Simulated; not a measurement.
# SiO2 (P3_121): Cu_Si, q = +1

One charge state (+1) of a substitutional impurity in SiO2 (P3_121), run in a cell of 72 host atoms with 1 Si taken out and 1 Cu put in.

Main program and level: unnamed code; plane-wave PAW DFT, r2SCAN; relaxation and single points of a defect supercell at fixed charge in a uniform background.

## Step 1: Starting point

The cell holds 72 atoms: 23 Si, 48 O and 1 Cu. Its edges and angles: a = 9.842 Å, b = 9.842 Å, c = 10.833 Å, α = 90.0°, β = 90.0°, γ = 120.0°. It derives from SiO2 (space group P3_121). Nearest the centre at fractional (0.266, 0.266, 0.500): Cu10 at 0.00 Å, O9 at 1.61 Å, O14 at 1.61 Å, O16 at 1.62 Å, O4 at 1.62 Å, Si30 at 3.06 Å, Si38 at 3.06 Å, Si12 at 3.06 Å. The cell carries charge +1.

Known beforehand: the electronic dielectric constant, (2.49, 2.49, 2.52), and the static one, (4.64, 4.64, 4.86), computed on the host (DFPT, PBEsol, on the r2SCAN cell), and a cell off the functional's own equilibrium shifts the ionic part.

The cell's shortest repeat is 9.8 Å.

## Step 2: Geometry, r2SCAN

Each atom starts 0.05 Å or so off its site in a random direction: a symmetric start keeps its symmetry, and would miss off-centre moves and Jahn–Teller distortions. Forces are taken at one point at (¼, ¼, ¼). The cell holds 1 electron fewer than the neutral one, with a uniform background that keeps it neutral on the whole.

File qp1.relax/input.yaml:

```yaml
crystal:
  lattice:
    - [9.84220413, 0.0, 0.0]
    - [-4.92110207, 8.52359881, 0.0]
    - [0.0, 0.0, 10.83306953]
  atoms:
    - { symbol: Si, position: [0.26551436, 0.26551436, 0.0] }
    - { symbol: Si, position: [0.0, 0.23448564, 0.33333333] }
    - { symbol: Si, position: [0.23448564, 0.0, 0.16666667] }
    - { symbol: O, position: [0.13451903, 0.2066065, 0.39229212] }
    - { symbol: O, position: [0.2933935, 0.42791253, 0.05895878] }
    - { symbol: O, position: [0.07208747, 0.36548097, 0.22562545] }
    - { symbol: O, position: [0.2066065, 0.13451903, 0.10770788] }
    - { symbol: O, position: [0.36548097, 0.07208747, 0.27437455] }
    - { symbol: O, position: [0.42791253, 0.2933935, 0.44104122] }
    - { symbol: Cu, position: [0.26551436, 0.26551436, 0.5] }
    - { symbol: Si, position: [0.0, 0.23448564, 0.83333333] }
    - { symbol: Si, position: [0.23448564, 0.0, 0.66666667] }
    - { symbol: O, position: [0.13451903, 0.2066065, 0.89229212] }
    - { symbol: O, position: [0.2933935, 0.42791253, 0.55895878] }
    - { symbol: O, position: [0.07208747, 0.36548097, 0.72562545] }
    - { symbol: O, position: [0.2066065, 0.13451903, 0.60770788] }
    - { symbol: O, position: [0.36548097, 0.07208747, 0.77437455] }
    - { symbol: O, position: [0.42791253, 0.2933935, 0.94104122] }
    - { symbol: Si, position: [0.26551436, 0.76551436, 0.0] }
    - { symbol: Si, position: [0.0, 0.73448564, 0.33333333] }
    - { symbol: Si, position: [0.23448564, 0.5, 0.16666667] }
    - { symbol: O, position: [0.13451903, 0.7066065, 0.39229212] }
    - { symbol: O, position: [0.2933935, 0.92791253, 0.05895878] }
    - { symbol: O, position: [0.07208747, 0.86548097, 0.22562545] }
    - { symbol: O, position: [0.2066065, 0.63451903, 0.10770788] }
    - { symbol: O, position: [0.36548097, 0.57208747, 0.27437455] }
    - { symbol: O, position: [0.42791253, 0.7933935, 0.44104122] }
    - { symbol: Si, position: [0.26551436, 0.76551436, 0.5] }
    - { symbol: Si, position: [0.0, 0.73448564, 0.83333333] }
    - { symbol: Si, position: [0.23448564, 0.5, 0.66666667] }
    - { symbol: O, position: [0.13451903, 0.7066065, 0.89229212] }
    - { symbol: O, position: [0.2933935, 0.92791253, 0.55895878] }
    - { symbol: O, position: [0.07208747, 0.86548097, 0.72562545] }
    - { symbol: O, position: [0.2066065, 0.63451903, 0.60770788] }
    - { symbol: O, position: [0.36548097, 0.57208747, 0.77437455] }
    - { symbol: O, position: [0.42791253, 0.7933935, 0.94104122] }
    - { symbol: Si, position: [0.76551436, 0.26551436, 0.0] }
    - { symbol: Si, position: [0.5, 0.23448564, 0.33333333] }
    - { symbol: Si, position: [0.73448564, 0.0, 0.16666667] }
    - { symbol: O, position: [0.63451903, 0.2066065, 0.39229212] }
    - { symbol: O, position: [0.7933935, 0.42791253, 0.05895878] }
    - { symbol: O, position: [0.57208747, 0.36548097, 0.22562545] }
    - { symbol: O, position: [0.7066065, 0.13451903, 0.10770788] }
    - { symbol: O, position: [0.86548097, 0.07208747, 0.27437455] }
    - { symbol: O, position: [0.92791253, 0.2933935, 0.44104122] }
    - { symbol: Si, position: [0.76551436, 0.26551436, 0.5] }
    - { symbol: Si, position: [0.5, 0.23448564, 0.83333333] }
    - { symbol: Si, position: [0.73448564, 0.0, 0.66666667] }
    - { symbol: O, position: [0.63451903, 0.2066065, 0.89229212] }
    - { symbol: O, position: [0.7933935, 0.42791253, 0.55895878] }
    - { symbol: O, position: [0.57208747, 0.36548097, 0.72562545] }
    - { symbol: O, position: [0.7066065, 0.13451903, 0.60770788] }
    - { symbol: O, position: [0.86548097, 0.07208747, 0.77437455] }
    - { symbol: O, position: [0.92791253, 0.2933935, 0.94104122] }
    - { symbol: Si, position: [0.76551436, 0.76551436, 0.0] }
    - { symbol: Si, position: [0.5, 0.73448564, 0.33333333] }
    - { symbol: Si, position: [0.73448564, 0.5, 0.16666667] }
    - { symbol: O, position: [0.63451903, 0.7066065, 0.39229212] }
    - { symbol: O, position: [0.7933935, 0.92791253, 0.05895878] }
    - { symbol: O, position: [0.57208747, 0.86548097, 0.22562545] }
    - { symbol: O, position: [0.7066065, 0.63451903, 0.10770788] }
    - { symbol: O, position: [0.86548097, 0.57208747, 0.27437455] }
    - { symbol: O, position: [0.92791253, 0.7933935, 0.44104122] }
    - { symbol: Si, position: [0.76551436, 0.76551436, 0.5] }
    - { symbol: Si, position: [0.5, 0.73448564, 0.83333333] }
    - { symbol: Si, position: [0.73448564, 0.5, 0.66666667] }
    - { symbol: O, position: [0.63451903, 0.7066065, 0.89229212] }
    - { symbol: O, position: [0.7933935, 0.92791253, 0.55895878] }
    - { symbol: O, position: [0.57208747, 0.86548097, 0.72562545] }
    - { symbol: O, position: [0.7066065, 0.63451903, 0.60770788] }
    - { symbol: O, position: [0.86548097, 0.57208747, 0.77437455] }
    - { symbol: O, position: [0.92791253, 0.7933935, 0.94104122] }
  host:
    repeats: [2, 2, 2]
    atoms:
      - { symbol: Si, position: [0.53102872, 0.53102872, 0.0] }
      - { symbol: Si, position: [0.0, 0.46897128, 0.66666667] }
      # ... 7 more atoms of the perfect host
total_charge: 1
basis:
  ecutwfc: 500
  xc_grid: 2
hamiltonian:
  xc: r2scan
  pseudopotentials: { kind: paw, paw: { folder: soft_1 } }
kpoints:
  mp_grid: { grid: [1, 1, 1], shift: [0.25, 0.25, 0.25] }
scf:
  occupations: { method: fixed }
  max_iter: 60
output:
  forces: true
  charged_corrections:
    epsilon: [2.49, 2.49, 2.52]
    static_epsilon: [4.64, 4.64, 4.86]
    defect_position: [0.265514, 0.265514, 0.5]
relax:
  f_tol: 0.02
  max_steps: 80
  random_displacement: { amplitude: 0.05, seed: 3185 }
checkpoint:
  write: "../qp1.relax.run"
  compress: false
  write_wavefunctions: true
  write_every: 100000
```

Started as:

```console
$ dft run input.yaml --threads 4 --pin off --max-ram 15073MiB --backend cpu --events-out ev --progress --plain --runs-dir out
```

Numbers of over 12 decimals in the logs are rounded to 6 here.

What it wrote:

```text
[... repeated set-up lines and file paths are left out, and long positions are rounded to six places ...]
Engine: dft, aarch64-unknown-linux-gnu
Pseudopotentials: kind: paw
Pseudopotential: Si, paw, valence charge 4, recommended cutoff 500 eV (meta_gga), soft_1/Si.paw
Pseudopotential: O, paw, valence charge 6, recommended cutoff 500 eV (meta_gga), soft_1/O.paw
Pseudopotential: Cu, paw, valence charge 19, recommended cutoff 500 eV (meta_gga), soft_1/Cu.paw
Functional definition: r2SCAN
  parameter k0 = 0.174
  parameter k1 = 0.065
  parameter a1 = 4.9479
  exchange = r2scan_x(k0 = k0, k1 = k1, a1 = a1)
  correlation = r2scan_c
Crystal: 72 atoms, lattice volume = 908.797 Å³
Basis set: ecut = 500 eV, 23025 PW (Γ), exchange–correlation on 144×144×160 points (8 copies of the dense FFT grid, shifted against one another)
Bands: 271, of which v1, the nominal top of the filled ones, is band 199 counted from 1 (198 counted from 0)
Symmetry: 1 space group operations
k-points: 1
Non-local potential: Si, projectors of the file, l = 0: 2, l = 1: 2, l = 2: 1
Non-local potential: O, projectors of the file, l = 0: 2, l = 1: 2, l = 2: 1
Non-local potential: Cu, projectors of the file, l = 0: 3, l = 1: 2, l = 2: 3, l = 3: 1
PAW form: soft (Blöchl's): semilocal exchange-correlation on the pseudo side does not see the compensation charge
PAW frozen core: Si, regenerated for the run's functional (the file was generated under x = pbe(κ = 0.804, μ = 0.219515), c = pbe(β = 0.066725))
PAW frozen core: O, regenerated for the run's functional (the file was generated under x = pbe(κ = 0.804, μ = 0.219515), c = pbe(β = 0.066725))
PAW frozen core: Cu, regenerated for the run's functional (the file was generated under x = pbe(κ = 0.804, μ = 0.219515), c = pbe(β = 0.066725))
PAW one-centre angular grid: Si, 302 points (default); XC on 160 Gauss nodes
PAW one-centre angular grid: O, 302 points (default); XC on 160 Gauss nodes
PAW one-centre angular grid: Cu, 590 points (default); XC on 160 Gauss nodes
Initial density: superposition of atomic densities (chi_scale 0.1, normalization cell, long waves kept (reshape's long-wave potential 0.47 eV rms))
Initial wavefunctions: pseudopotential atomic-orbital guess
Functional: x = r2scan, c = r2scan; τ floored in thin density (d = 2e-4 eV/Å³)
SCF iter   1: F=—  HF=-48736.629147 eV  |F-HF|=—  |Δ(HF+E_count)|=         —  Δρ=1.47e-1  dr2=2.18e2  dr2_τ=1.58e1  ethr=3.10e-3  ⟨swp⟩=4.0  Hψ=1021  notcnv=0  defer=70
preconditioner: auto → Resta (q_TF=auto, 2.378 Å⁻¹)  ε∞=2.6  [insulator: Δε(μ)=0.045 eV  Ē_g=19.122 eV  n_scr=212 (ndim 8)  ℏωp=24.3 eV  f_vac=0.008  ε∞_Penn≈2.6]
SCF iter   2: F=—  HF=-48720.357894 eV  |F-HF|=—  |Δ(HF+E_count)|=    1.63e1  Δρ=1.85e-1  dr2=2.82e2  dr2_τ=4.46e0  ethr=3.10e-3  ⟨swp⟩=5.0  Hψ=650  notcnv=0  defer=69
SCF iter   3: F=—  HF=-48711.210363 eV  |F-HF|=—  |Δ(HF+E_count)|=    9.15e0  Δρ=9.20e-2  dr2=6.33e1  dr2_τ=1.20e0  ethr=3.10e-3  ⟨swp⟩=4.0  Hψ=829  notcnv=0  defer=70
SCF iter   4: F=—  HF=-48702.270842 eV  |F-HF|=—  |Δ(HF+E_count)|=    8.94e0  Δρ=4.77e-2  dr2=1.69e1  dr2_τ=7.21e-1  ethr=3.10e-3  ⟨swp⟩=5.0  Hψ=486  notcnv=0  defer=70
SCF iter   5: F=—  HF=-48702.407765 eV  |F-HF|=—  |Δ(HF+E_count)|=   1.37e-1  Δρ=4.18e-2  dr2=1.78e1  dr2_τ=1.42e0  ethr=3.10e-3  ⟨swp⟩=3.0  Hψ=481  notcnv=0  defer=70
SCF iter   6: F=—  HF=-48701.611749 eV  |F-HF|=—  |Δ(HF+E_count)|=   7.96e-1  Δρ=2.84e-2  dr2=7.35e0  dr2_τ=5.17e-1  ethr=3.10e-3  ⟨swp⟩=3.0  Hψ=478  notcnv=0  defer=70
SCF iter   7: F=—  HF=-48700.968424 eV  |F-HF|=—  |Δ(HF+E_count)|=   6.43e-1  Δρ=1.60e-2  dr2=1.39e0  dr2_τ=1.21e-1  ethr=1.85e-3  ⟨swp⟩=3.0  Hψ=304  notcnv=0  defer=70
SCF iter   8: F=—  HF=-48700.858335 eV  |F-HF|=—  |Δ(HF+E_count)|=   1.10e-1  Δρ=7.47e-3  dr2=4.21e-1  dr2_τ=3.59e-2  ethr=3.50e-4  ⟨swp⟩=2.0  Hψ=412  notcnv=0  defer=70
SCF iter   9: F=—  HF=-48700.884347 eV  |F-HF|=—  |Δ(HF+E_count)|=   2.60e-2  Δρ=6.43e-3  dr2=2.97e-1  dr2_τ=9.89e-3  ethr=1.06e-4  ⟨swp⟩=3.0  Hψ=341  notcnv=0  defer=70
SCF iter  10: F=—  HF=-48700.877400 eV  |F-HF|=—  |Δ(HF+E_count)|=   6.95e-3  Δρ=2.90e-3  dr2=4.13e-2  dr2_τ=3.82e-3  ethr=7.47e-5  ⟨swp⟩=3.0  Hψ=208  notcnv=0  defer=70
SCF iter  11: F=—  HF=-48700.877019 eV  |F-HF|=—  |Δ(HF+E_count)|=   3.82e-4  Δρ=1.94e-3  dr2=3.98e-2  dr2_τ=1.10e-3  ethr=1.04e-5  ⟨swp⟩=3.0  Hψ=413  notcnv=0  defer=70
SCF iter  12: F=—  HF=-48700.875889 eV  |F-HF|=—  |Δ(HF+E_count)|=   1.13e-3  Δρ=5.11e-4  dr2=1.87e-3  dr2_τ=1.49e-4  ethr=1.00e-5  ⟨swp⟩=3.0  Hψ=208  notcnv=0  defer=70
SCF iter  13: F=—  HF=-48700.877538 eV  |F-HF|=—  |Δ(HF+E_count)|=   1.65e-3  Δρ=6.40e-4  dr2=4.14e-3  dr2_τ=9.79e-5  ethr=4.71e-7  ⟨swp⟩=2.0  Hψ=354  notcnv=0  defer=69
SCF iter  14: F=—  HF=-48700.877797 eV  |F-HF|=—  |Δ(HF+E_count)|=   2.59e-4  Δρ=5.44e-4  dr2=2.64e-3  dr2_τ=3.12e-5  ethr=4.71e-7  ⟨swp⟩=1.0  Hψ=205  notcnv=0  defer=70
SCF iter  15: F=—  HF=-48700.877813 eV  |F-HF|=—  |Δ(HF+E_count)|=   1.63e-5  Δρ=1.62e-4  dr2=2.38e-4  dr2_τ=4.77e-6  ethr=4.71e-7  ⟨swp⟩=1.0  Hψ=205  notcnv=0  defer=70
SCF iter  16: F=—  HF=-48700.877825 eV  |F-HF|=—  |Δ(HF+E_count)|=   1.20e-5  Δρ=4.74e-5  dr2=2.37e-5  dr2_τ=1.63e-6  ethr=5.99e-8  ⟨swp⟩=2.0  Hψ=206  notcnv=0  defer=70
SCF iter  17: F=—  HF=-48700.877827 eV  |F-HF|=—  |Δ(HF+E_count)|=   1.70e-6  Δρ=4.34e-5  dr2=1.78e-5  dr2_τ=1.23e-6  ethr=2.51e-9  ⟨swp⟩=5.0  Hψ=820  notcnv=0
SCF iter  18: F=-48700.877823 eV  HF=-48700.877827 eV  |F-HF|=3.11e-6  |Δ(HF+E_count)|=   1.38e-7  Δρ=2.43e-5  dr2=4.75e-6  dr2_τ=4.04e-7  ethr=2.51e-9  ⟨swp⟩=3.0  Hψ=809  notcnv=0
SCF 1 converged in 18 iterations: F = -48700.877823 eV  dr2 = 4.75e-6
  greatest PAW one-centre occupation: 1.001 electrons in one spin orbital (limit 2), on the Cu atom at site 9 (counted from 0), in its partial waves of l = 0
relax step   1: F+E_penalty+E_count = -48700.87782343 eV  Δ(F+E_penalty+E_count) = +0.000e0 eV  max|allowed force component| = 5.883e0 eV/Å  Δτ_max = 0.0000 Å  (18 SCF iters, dr2 threshold 1.00e-5 eV, accepted)
[... the SCF cycles and remarks between the steps are left out from here to the last step ...]
relax step   2: F+E_penalty+E_count = -48703.62826556 eV  Δ(F+E_penalty+E_count) = -2.750e0 eV  max|allowed force component| = 3.337e0 eV/Å  Δτ_max = 0.0792 Å  (10 SCF iters, dr2 threshold 1.00e-4 eV, accepted)
relax step   3: F+E_penalty+E_count = -48705.28935236 eV  Δ(F+E_penalty+E_count) = -1.661e0 eV  max|allowed force component| = 1.495e0 eV/Å  Δτ_max = 0.2000 Å  (11 SCF iters, dr2 threshold 1.00e-4 eV, accepted)
[...]
relax step   8: F+E_penalty+E_count = -48705.72697015 eV  Δ(F+E_penalty+E_count) = -2.880e-3 eV  max|allowed force component| = 2.392e-2 eV/Å  Δτ_max = 0.0227 Å  (10 SCF iters, dr2 threshold 6.37e-6 eV, accepted)
relax step   9: F+E_penalty+E_count = -48705.72691669 eV  Δ(F+E_penalty+E_count) = +5.346e-5 eV  max|allowed force component| = 3.014e-2 eV/Å  Δτ_max = 0.0062 Å  (10 SCF iters, rejected (line search))
relax step  10: F+E_penalty+E_count = -48705.72697024 eV  Δ(F+E_penalty+E_count) = -9.054e-8 eV  max|allowed force component| = 2.401e-2 eV/Å  Δτ_max = 0.0000 Å  (10 SCF iters, accepted)
relax step  11: F+E_penalty+E_count = -48705.72692082 eV  Δ(F+E_penalty+E_count) = +4.942e-5 eV  max|allowed force component| = 2.937e-2 eV/Å  Δτ_max = 0.0062 Å  (10 SCF iters, rejected (line search))
SCF iter   1: F=—  HF=-48705.725773 eV  |F-HF|=—  |Δ(HF+E_count)|=         —  Δρ=3.30e-4  dr2=5.61e-4  dr2_τ=6.84e-3  ethr=1.36e-6  ⟨swp⟩=4.0  Hψ=534  notcnv=0  defer=70
SCF iter   2: F=—  HF=-48705.726381 eV  |F-HF|=—  |Δ(HF+E_count)|=   6.08e-4  Δρ=1.98e-4  dr2=2.50e-4  dr2_τ=1.20e-5  ethr=1.41e-7  ⟨swp⟩=2.0  Hψ=478  notcnv=0  defer=70
SCF iter   3: F=—  HF=-48705.726500 eV  |F-HF|=—  |Δ(HF+E_count)|=   1.19e-4  Δρ=4.08e-4  dr2=2.07e-3  dr2_τ=9.48e-5  ethr=6.28e-8  ⟨swp⟩=2.0  Hψ=406  notcnv=0  defer=64  recentre
SCF iter   4: F=—  HF=-48705.726363 eV  |F-HF|=—  |Δ(HF+E_count)|=   1.36e-4  Δρ=1.24e-4  dr2=1.74e-4  dr2_τ=1.10e-5  ethr=6.28e-8  ⟨swp⟩=2.0  Hψ=381  notcnv=0  defer=64
SCF iter   5: F=—  HF=-48705.726360 eV  |F-HF|=—  |Δ(HF+E_count)|=   3.85e-6  Δρ=4.38e-5  dr2=1.53e-5  dr2_τ=1.42e-6  ethr=4.36e-8  ⟨swp⟩=2.0  Hψ=208  notcnv=0  defer=64
SCF iter   6: F=—  HF=-48705.727113 eV  |F-HF|=—  |Δ(HF+E_count)|=   7.54e-4  Δρ=2.67e-5  dr2=5.88e-6  dr2_τ=4.40e-7  ethr=3.85e-9  ⟨swp⟩=2.0  Hψ=325  notcnv=0  defer=64
SCF iter   7: F=—  HF=-48705.727114 eV  |F-HF|=—  |Δ(HF+E_count)|=   4.31e-7  Δρ=2.65e-5  dr2=6.97e-6  dr2_τ=3.92e-7  ethr=1.48e-9  ⟨swp⟩=2.0  Hψ=325  notcnv=0  defer=64
SCF iter   8: F=—  HF=-48705.727114 eV  |F-HF|=—  |Δ(HF+E_count)|=   1.40e-7  Δρ=1.34e-5  dr2=1.68e-6  dr2_τ=4.41e-8  ethr=1.48e-9  ⟨swp⟩=2.0  Hψ=209  notcnv=0  defer=64
SCF iter   9: F=—  HF=-48705.727114 eV  |F-HF|=—  |Δ(HF+E_count)|=  6.40e-10  Δρ=7.05e-6  dr2=4.90e-7  dr2_τ=1.93e-8  ethr=4.22e-10  ⟨swp⟩=2.0  Hψ=209  notcnv=0  defer=64
SCF iter  10: F=-48705.727114 eV  HF=-48705.727114 eV  |F-HF|=2.37e-8  |Δ(HF+E_count)|=   4.64e-9  Δρ=2.71e-6  dr2=7.10e-8  dr2_τ=1.63e-9  ethr=2.51e-11  ⟨swp⟩=3.0  Hψ=821  notcnv=0
SCF 12 converged in 10 iterations: F = -48705.727114 eV  dr2 = 7.10e-8
relax step  12: F+E_penalty+E_count = -48705.72711357 eV  Δ(F+E_penalty+E_count) = -1.433e-4 eV  max|allowed force component| = 1.335e-2 eV/Å  Δτ_max = 0.0031 Å  (10 SCF iters, accepted)
NSCF: frozen V_eff on 1 k-points
the band table was solved once a step of the walk had ended and its energy, with any forces and stress, was formed, with the checks that follow a solve (1443 applications of the Hamiltonian). They found nothing against the state; [...]
iter 1 solved again at ethr=1.81e-11 eV; its pass at ethr=3.10e-3 eV (dr2=7.19e-8 eV) is discarded
SCF iter   1: F=—  HF=-48705.727114 eV  |F-HF|=—  |Δ(HF+E_count)|=         —  Δρ=2.71e-6  dr2=7.09e-8  dr2_τ=1.63e-9  ethr=1.81e-11  ⟨swp⟩=1.0  Hψ=753  notcnv=0
SCF iter   2: F=—  HF=-48705.727114 eV  |F-HF|=—  |Δ(HF+E_count)|=   4.82e-8  Δρ=8.18e-6  dr2=5.83e-7  dr2_τ=6.63e-9  ethr=1.78e-11  ⟨swp⟩=4.0  Hψ=793  notcnv=0  recentre
SCF iter   3: F=-48705.727114 eV  HF=-48705.727114 eV  |F-HF|=1.44e-8  |Δ(HF+E_count)|=   3.67e-8  Δρ=2.05e-6  dr2=3.66e-8  dr2_τ=9.29e-10  ethr=1.78e-11  ⟨swp⟩=2.0  Hψ=808  notcnv=0
SCF 13 converged in 3 iterations: F = -48705.727114 eV  dr2 = 3.66e-8
NSCF: frozen V_eff on 1 k-points
the band table was solved once a step of the walk had ended and its energy, with any forces and stress, was formed, with the checks that follow a solve (955 applications of the Hamiltonian). They found nothing against the state; [...]
SCF converged after 3 iterations
Free energy (F): -48705.727114 eV
Harris-Foulkes:  -48705.727114 eV  (|F-HF|=1.44e-8)
Internal energy: -48705.727114 eV  (E = F + TS)
E sigma→0 (E₀):  -48705.727114 eV
Fermi energy:    2.056610 eV
--- Per-component energies (eV) ---
  E_band       = -2586.247383
  E_kinetic    = 9577.078475
  E_local      = -30889.860805  (includes V_loc(G=0)·N_el)
  E_nonlocal   = 3838.536831
  E_hartree    = 11867.208999
  E_xc         = -4716.077612
  E_vxc        = -6241.734987  (∫ρ·V_xc dr)
  E_paw        = -21684.960376  (= ΣΔE_a)
  E_vpaw       = -2996.620511  (= ΣTr[D̂ρ^β])
  E_aug_tail   = 0.013977  (compensation charges beyond the density's cutoff)
  E_vtau       = 391.936904  (kinetic-family band-sum trace: ∫τ·v_τ [+ j·A + Jᵃ·Aᵃ] dr)
  E_ewald      = -16694.074361
  E_core_change = -3.592242  (= ΣΔE_core)
  E_smearing   = -0.000000  (= −TS)
  E_closure    = -0.000000  (closes the sum)
  E_deformation_potential = 11.863311  (in the stress; not in F)
  Σ components = -48705.727114   (vs F -48705.727114, Δ=0.00e0)
--- Forces (eV/Å), atoms counted from 1 ---
  atom   1  Si     0.00005068     0.00417642    -0.00083181
  atom   2  Si    -0.01340426    -0.01154362    -0.00532538
  [... 1 atom left out ...]
  atom   4  O     -0.00036258     0.00470393    -0.00016116
  [... 4 atoms left out ...]
  atom   9  O     -0.00175242     0.00455919     0.00511965
  atom  10  Cu     0.01183779    -0.00666451    -0.00059048
  [... 1 atom left out ...]
  atom  12  Si    -0.00135935    -0.00782157    -0.00374151
  [... 1 atom left out ...]
  atom  14  O     -0.00081141    -0.00106551    -0.00250427
  [... 1 atom left out ...]
  atom  16  O      0.00079098     0.00452007     0.00161530
  [... 13 atoms left out ...]
  atom  30  Si    -0.00446987    -0.00082655     0.00321704
  [... 1 atom left out ...]
  atom  32  O     -0.00303245     0.00250965     0.00440220
  [... 5 atoms left out ...]
  atom  38  Si     0.00056413    -0.00454859    -0.00714710
  [... 34 atoms left out ...]
  max |Σ_I F_I| component: 5.60e-4 eV/Å
--- Charged-cell corrections in eV (Makov–Payne, q = +1.000 e, ε = [4.640, 4.640, 4.860]) ---
  F (periodic)     = -48705.727114  (uncorrected; the corrections below are reported, never added to it)
  E_corr1          = +0.447975  (monopole, q²α_M/2ε̄L, of the cell on which ε is isotropic)
  F Makov-Payne    = -48705.279139  (F + E_corr1; no measured alignment; for a localised charge, not one spread in a band: unchecked)
  no potential alignment in this run, which stands beside a crystal: run the host's input off dft write-host-input, and read the two finished runs by dft place-levels (neither reads a slab, a wire or a sheet, whose cell leaves a vacuum)
--- Band table (eV) ---
  k-point 0: bands = ["-115.5513", "-71.7216", "-71.2382", "-70.9764", [... 263 left out ...] "14.9123", "14.9545", "14.9933", "15.0470"]
--- Relaxed structure (12 steps of the walk, 10 accepted, 0 SCFs on fresh bases) ---
  F+E_penalty+E_count = -48705.72711357 eV   max|allowed force component| = 1.335e-2 eV/Å
  atoms:
    - { symbol: Si, position: [0.269563, 0.269316, -2.8984127517400325e-5] }
    - { symbol: Si, position: [0.005058, 0.232550, 0.330528] }
    [... 1 atom left out ...]
    - { symbol: O, position: [0.153356, 0.204873, 0.367355] }
    [... 4 atoms left out ...]
    - { symbol: O, position: [0.444487, 0.275441, 0.444024] }
    - { symbol: Cu, position: [0.276285, 0.275856, 0.499987] }
    [... 1 atom left out ...]
    - { symbol: Si, position: [0.232863, 0.004881, 0.669703] }
    [... 1 atom left out ...]
    - { symbol: O, position: [0.275615, 0.444261, 0.555279] }
    [... 1 atom left out ...]
    - { symbol: O, position: [0.206580, 0.154272, 0.633273] }
    [... 13 atoms left out ...]
    - { symbol: Si, position: [0.221251, 0.509416, 0.673413] }
    [... 1 atom left out ...]
    - { symbol: O, position: [0.285218, 0.938703, 0.553738] }
    [... 5 atoms left out ...]
    - { symbol: Si, position: [0.509483, 0.220501, 0.326166] }
    [... 34 atoms left out ...]
```

The job ended after 4 min (4 threads of Arm Neoverse V2, shared host; peak memory 2.2 GiB).

(Continued in part 2 of 2.)

[Logs are printed without paths, hosts, clocks, repeated set-up lines and the standing remarks that a program may print on its own settings, such as how far it seeks lower states.]

[Hosts, paths, dates, database ids (printed as entryN), source tags and the programs' standing remarks are cut or masked in the printed files.]

[A defect's name tells the site on which it was built; relaxed atoms can leave that site.]

[For some hosts the program warned that the k-mesh of the response run may be too coarse for force constants and the static dielectric constant; such warnings are not shown here.]
